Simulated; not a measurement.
# BP (F-43m): V_P, q = +3, part 2 of 2

Wanted: the geometry of V_P at charge +3 in BP (F-43m), and the states that it brings. We take a cell of 54 host atoms with 1 P taken out.

Plane-wave PAW DFT, r2SCAN; relaxation and single points of a defect supercell at fixed charge in a uniform background.

So far: Set-up; Relaxing the atoms, r2SCAN.

## 3. Single point

Level of this step: plane-wave PAW DFT, r2SCAN; single point of a charged defect supercell on the structure relaxed with r2SCAN; PAW set soft_1.

This run also reports how far each state near the gap is spread.

The input, qp3.point/input.yaml:

```yaml
crystal:
  checkpoint: "../qp3.relax.run"
  host: checkpoint
total_charge: 3
basis:
  ecutwfc: 500
  xc_grid: 2
hamiltonian:
  xc: r2scan
  pseudopotentials: { kind: paw, paw: { folder: soft_1 } }
kpoints:
  mp_grid: { grid: [2, 2, 2], shift: [0.5, 0.5, 0.5] }
scf:
  occupations: { method: fixed }
  max_iter: 60
output:
  forces: true
  eigenvalues: true
  charged_corrections:
    epsilon: 9.31
    static_epsilon: 9.42
    defect_position: [0.25, 0.583333, 0.583333]
  eigenstates: { localisation: true }
  populations: true
checkpoint:
  read: "../qp3.relax.run"
  write: "../qp3.point.run"
  compress: false
  write_wavefunctions: false
  write_every: 100000
```

The run is started by

```bash
$ dft run input.yaml --threads 4 --pin off --max-ram 7536MiB --backend cpu --events-out ev --progress --plain --runs-dir out
```

Numbers of over 12 decimals in the logs are rounded to 6 here.

Log:

```text
[...]
crystal.checkpoint: the structure is that of <dir>, a `relax` run, at its step 14: its result, under r2scan at a charge of 3 e; 53 atoms read, 0 with a starting moment; crystal.structure_sha256 for this input is
[...]
Crystal: 53 atoms, lattice volume = 630.129 Å³
Basis set: ecut = 500 eV, 16049 PW (Γ), exchange–correlation on 144×144×144 points (8 copies of the dense FFT grid, shifted against one another)
Bands: 157, of which v1, the nominal top of the filled ones, is band 104 counted from 1 (103 counted from 0)
Symmetry: 1 space group operations
[...]
k-points: 4 of 8 (time reversal used)
[...]
SCF iter   1: F=—  HF=-24012.334649 eV  |F-HF|=—  |Δ(HF+E_count)|=         —  Δρ=1.38e-6  dr2=8.01e-9  dr2_τ=8.68e-11  ethr=1.22e-11  ⟨swp⟩=3.0  Hψ=1463  notcnv=0
[...]
SCF iter   2: F=-24012.334649 eV  HF=-24012.334649 eV  |F-HF|=1.69e-9  |Δ(HF+E_count)|=   2.61e-9  Δρ=8.53e-7  dr2=3.00e-9  dr2_τ=2.37e-11  ethr=3.85e-12  ⟨swp⟩=2.0  Hψ=1060  notcnv=0
SCF 1 converged in 2 iterations: F = -24012.334649 eV  dr2 = 3.00e-9
[...]
SCF converged after 2 iterations
Free energy (F): -24012.334649 eV
[...]
Internal energy: -24012.334649 eV  (E = F + TS)
E sigma→0 (E₀):  -24012.334649 eV
Fermi energy:    8.360478 eV
[...]
--- Forces (eV/Å), atoms counted from 1 ---
  atom   1  B      0.00515667    -0.01299521     0.00820278
  atom   2  P     -0.00374729     0.01323303    -0.00558424
  [... 8 atoms left out ...]
  atom  11  P     -0.00380068     0.00765228    -0.00452390
  [... 1 atom left out ...]
  atom  13  P      0.00100486     0.00151824    -0.00084684
  [... 1 atom left out ...]
  atom  15  P     -0.00146126     0.00993476    -0.00226633
  atom  16  B      0.00036779     0.00090336    -0.00034953
  [... 10 atoms left out ...]
  atom  27  P     -0.00439338     0.00703238    -0.00448012
  atom  28  B      0.00041623    -0.00088511     0.00057539
  [... 3 atoms left out ...]
  atom  32  B     -0.00008055     0.00054260     0.00053741
  [... 1 atom left out ...]
  atom  34  B      0.00124602    -0.00378667     0.00178249
  [... 12 atoms left out ...]
  atom  47  P     -0.00191605     0.00162406    -0.00334273
  [... 3 atoms left out ...]
  atom  51  P     -0.00030198     0.00134825    -0.00029344
  [... 2 atoms left out ...]
  max |Σ_I F_I| component: 2.72e-3 eV/Å
--- Charged-cell corrections in eV (Makov–Payne, q = +3.000 e, ε = 9.310 of the electrons, 9.420 with the ions) ---
[...]
E_corr1          = +2.344829  (monopole, q²α_M/2εL)
  F Makov-Payne    = n/a  (the rows are of the electrons' constant alone; dft place-levels tells what screens the charge)
[...]
--- Band table (eV) ---
[...]
[... further k-points left out ...]
--- Löwdin populations: 53 sites ---
  site symbol       q [e]
     0      B      3.5959
     1      P      4.2571
  [... 8 atoms left out ...]
    10      P      4.2514
  [... 1 atom left out ...]
    12      P      4.2516
  [... 1 atom left out ...]
    14      P      4.2499
    15      B      3.3060
  [... 10 atoms left out ...]
    26      P      4.2514
    27      B      3.3018
  [... 3 atoms left out ...]
    31      B      3.3062
  [... 1 atom left out ...]
    33      B      3.2953
  [... 12 atoms left out ...]
    46      P      4.2509
  [... 3 atoms left out ...]
    50      P      4.2516
  [... 2 atoms left out ...]
  spilling = 0.008460 (of n_electrons = 208.000000)
```

It took 19 s on 4 threads of Intel Xeon Platinum 8259CL at 2.50GHz (Skylake/Cascade Lake), shared host; peak memory 2.6 GiB.

From eigenstates.tsv, first k-point; energies on the run's zero. The participation number counts the atoms that a state is spread over, of 53; bands count from 0.

```csv
spin,band,energy (eV),occupation,participation,largest share on,share
both,98,7.372,2.00,44.2,B18,0.03
both,99,7.564,2.00,47.5,B42,0.03
both,100,7.617,2.00,47.6,B14,0.04
both,101,7.663,2.00,44.3,B9,0.04
both,102,7.991,2.00,11.3,B16,0.15
both,103,8.361,2.00,44.8,B9,0.04
both,104,8.442,0.00,44.1,B9,0.04
both,105,10.069,0.00,7.4,B34,0.34
both,106,10.470,0.00,11.4,B32,0.20
both,107,10.476,0.00,11.6,B28,0.26
both,108,10.923,0.00,46.0,B28,0.06
```

Under r2SCAN at the first k-point of a 2×2×2 shifted mesh, the highest filled state is spread over 45 of 53 atoms, and the lowest empty one, 0.08 eV above it, is spread over 44 of 53 atoms.

Löwdin populations of the atoms near the centre, and their excess over far atoms of the same element, which can also hold differences between inequivalent host sites (the log counts sites from 0):

```
atom  distance from the centre (Å)  electrons  excess
 B16                          2.31      3.306  -0.267
 B32                          2.31      3.306  -0.267
 B34                          2.31      3.295  -0.278
 B28                          2.32      3.302  -0.272
 P15                          3.21      4.250  -0.003
 P11                          3.21      4.251  -0.001
 P47                          3.21      4.251  -0.002
 P51                          3.21      4.252  -0.001
```

From the caveats of place-levels on the r2SCAN run of this state at a 2×2×2 shifted mesh, each cut to its opening words:

- charge +3: it parts from the run at its places by a charge that spreads by about 1.5 Å along one vector (1.4 Å or more is wide), by its potential at epsilon 9.31, taken [...]
- charge +3: a band-filling correction moves a carrier to the host's band edge, which changes its energy by -1.864 eV
- charge +3: its alignment with the host at atomic sites is doubtful: the mean over the far sites moves by -0.2813 eV from their farther parts to their nearer, more than [...]

## 4. Results

```json
{
 "charge": "+3",
 "total moment": "none, the run has no spin polarisation",
 "energy gained in the first finished relaxation of this state as set up": "2.28 eV, from the randomly displaced start",
 "largest displacement from the ideal sites": "0.35 Å",
 "atoms nearest to the centre": "B 2.31, B 2.31, B 2.31, B 2.32, P 3.21, P 3.21, P 3.21, P 3.21, P 3.21, P 3.21, P 3.21, P 3.22, P 3.22, P 3.22 Å",
 "highest filled state at the first k-point": "spread over 45 of 53 atoms",
 "lowest empty state at the first k-point": "0.08 eV above it, spread over 44 of 53 atoms"
}
```

At charge +3 the cell relaxes by 2.28 eV from its start (a figure that depends in part on that start) in its first finished relaxation; after the last one (r2SCAN) atoms stand up to 0.35 Å from the ideal sites; at the first k-point the highest filled state is spread over 45 of 53 atoms and the lowest empty one lies 0.08 eV above it. place-levels (r2SCAN) holds charge +3 at 0 μB (lowest) and 2 μB (0.08 eV over the lowest), and puts (+3/+2) at -0.03 eV (with band filling) (no change of the lowest state) above the valence top, with a gap of 1.41 eV. The energy fell by 2.284 eV from the randomly displaced start; against the sites as typed, B34 ends farthest off, by 0.35 Å, once the mean shift is taken out. Against a neutral run at the same places, place-levels reads the difference in charge as wide (1.47 Å where it is widest against the cell, wide from 1.36 Å); the carrier so read can be that of either run. Under r2SCAN at a 2×2×2 shifted mesh, the place-levels run that reads this state adds a band-filling term of -1.86 eV, which it does where it finds carriers beyond a band edge of the host. Keep in mind: r2SCAN makes the gap too small and tends to spread out bound carriers.

[Logs are printed without paths, hosts, clocks, repeated set-up lines and the standing remarks that a program may print on its own settings, such as how far it seeks lower states.]

[Hosts, paths, dates, database ids (printed as entryN), source tags and the programs' standing remarks are cut or masked in the printed files.]

[A defect's name tells the site on which it was built; relaxed atoms can leave that site.]

[For some hosts the program warned that the k-mesh of the response run may be too coarse for force constants and the static dielectric constant; such warnings are not shown here.]
